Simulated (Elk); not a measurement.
# Cost against accuracy in the optics of CdF2, part 2 of 2

How far do the settings move the optical read-outs of CdF2?

Elk 11.2.3 (patched build); DFT, PBE, all-electron APW+lo, Dirac cores, scalar-relativistic bands, independent-particle optical response without local fields.

So far, electronic dielectric constant ε∞, mean over x, y and z (by symmetry where fewer were run): step 3 (independent particles) 2.81.

### Step 6. Bootstrap kernel with scissors of 0.5 eV (continued)

Level of this step: DFT, PBE, all-electron APW+lo, Dirac cores, scalar-relativistic bands, linear-response TDDFT with the bootstrap kernel, optical limit (Elk).

The runs together. The Im ε by photon energy; read off at these points:

```
photon energy (eV)  RPA with local fields  bootstrap kernel with scissors of 0.5 eV
              0.50                0.00675                                    0.0103
              1.00                 0.0141                                    0.0214
              1.50                 0.0228                                    0.0344
              2.00                 0.0341                                    0.0510
              2.50                 0.0507                                    0.0743
              3.00                 0.0795                                     0.111
              3.50                  0.146                                     0.181
              4.00                  0.400                                     0.358
              4.50                  0.734                                      1.10
              5.00                  0.928                                      1.86
              5.50                   1.15                                      2.08
              5.94                   1.35                                      2.45
              6.00                   1.35                                      2.53
              6.12                   1.32                                      2.60
              6.50                   1.16                                      2.40
              7.00                   1.25                                      1.99
              7.44                   1.36                                      2.12
              7.50                   1.36                                      2.15
              8.00                   1.14                                      2.10
              8.50                   1.17                                      1.73
              9.00                   1.35                                      1.90
              9.50                   1.47                                      2.21
             10.00                   1.98                                      2.28
             10.25                   2.32                                      2.53
             10.50                   2.09                                      3.01
             10.56                   2.02                                      3.04
             11.00                   1.56                                      2.21
             11.50                   1.23                                      1.61
             12.00                   1.51                                      1.48
             12.44                   1.81                                      1.91
             12.50                   1.80                                      1.96
             13.00                   1.54                                      2.01
             13.50                   1.95                                      1.79
             13.69                   2.06                                      1.94
             14.00                   1.98                                      2.20
             14.50                   1.88                                      1.90
             15.00                   1.62                                      1.65
             15.50                   1.10                                      1.30
             16.00                  0.964                                     0.930
             16.50                  0.898                                     0.873
             17.00                  0.763                                     0.834
             17.50                  0.779                                     0.741
             18.00                  0.811                                     0.811
             18.50                  0.808                                     0.825
             19.00                  0.733                                     0.808
             19.50                  0.644                                     0.716
             20.00                  0.718                                     0.658
             20.50                  0.755                                     0.767
             21.00                  0.864                                     0.812
             21.50                  0.874                                     0.917
             22.00                  0.768                                     0.880
             22.50                  0.684                                     0.772
             23.00                  0.713                                     0.686
             23.50                  0.823                                     0.750
             24.00                  0.857                                     0.853
             24.50                  0.939                                     0.864
```

Against “RPA with local fields”: ε∞ goes from 2.71 to 3.25, at about the same cost with the bands' step included (this step alone took 87 s, against 92 s). Kernel and scissors change together here, so their effects are mixed.

### Step 7. The ladder

Times include the step that made the bands; memory is that of the last step alone.

Times are for 2 threads of Arm Neoverse V2, shared host. The runs compared:

```
no.                                       run  electronic dielectric constant ε∞, mean over x, y and z (by symmetry where fewer were run)     time  memory (GiB)
  1                     independent particles                                                                                       2.813  1.7 min          0.04
  2                     RPA with local fields                                                                                       2.713  3.2 min          0.06
  3                          scissors of 1 eV                                                                                       2.659  1.7 min          0.04
  4  bootstrap kernel with scissors of 0.5 eV                                                                                       3.253  3.1 min          0.06
```

### Step 8. Results

- electronic dielectric constant ε∞, mean over x, y and z (by symmetry where fewer were run) (independent particles): 2.81

ε∞ moves most in “bootstrap kernel with scissors of 0.5 eV, local fields included” (+16 %), “scissors of 1 eV” (-5 %) and “RPA with local fields” (-4 %). On the mesh the gap is 3.16 eV and the least direct gap 3.65 eV, so on this mesh the band edges lie at different points. Across the runs of step 7 the electronic dielectric constant ε∞, mean over x, y and z (by symmetry where fewer were run) runs from 2.66 (scissors of 1 eV) to 3.25 (bootstrap kernel with scissors of 0.5 eV), while the wall time spans a factor of 1.9. In the base spectrum excitons and phonon-assisted transitions are missing, and so are local fields; PBE gaps are as a rule too small, which pulls the onset down and ε∞ up. Long-range and bootstrap kernels model the attraction of electron and hole only roughly. In the base run the sum runs over mesh points 0.34 Å⁻¹ apart with no interpolation, so peaks are partly noise of the mesh and static values carry its error. The mesh is shifted off Γ, so gaps read from it can miss the band edges.

[Machine, clock and banner lines and Python warnings are left out of the logs.]

[Logs are printed without paths, hosts, clocks, repeated set-up lines and the standing remarks that a program may print on its own settings, such as how far it seeks lower states.]

[Hosts, paths, dates, database ids (printed as entryN), source tags and the programs' standing remarks are cut or masked in the printed files.]
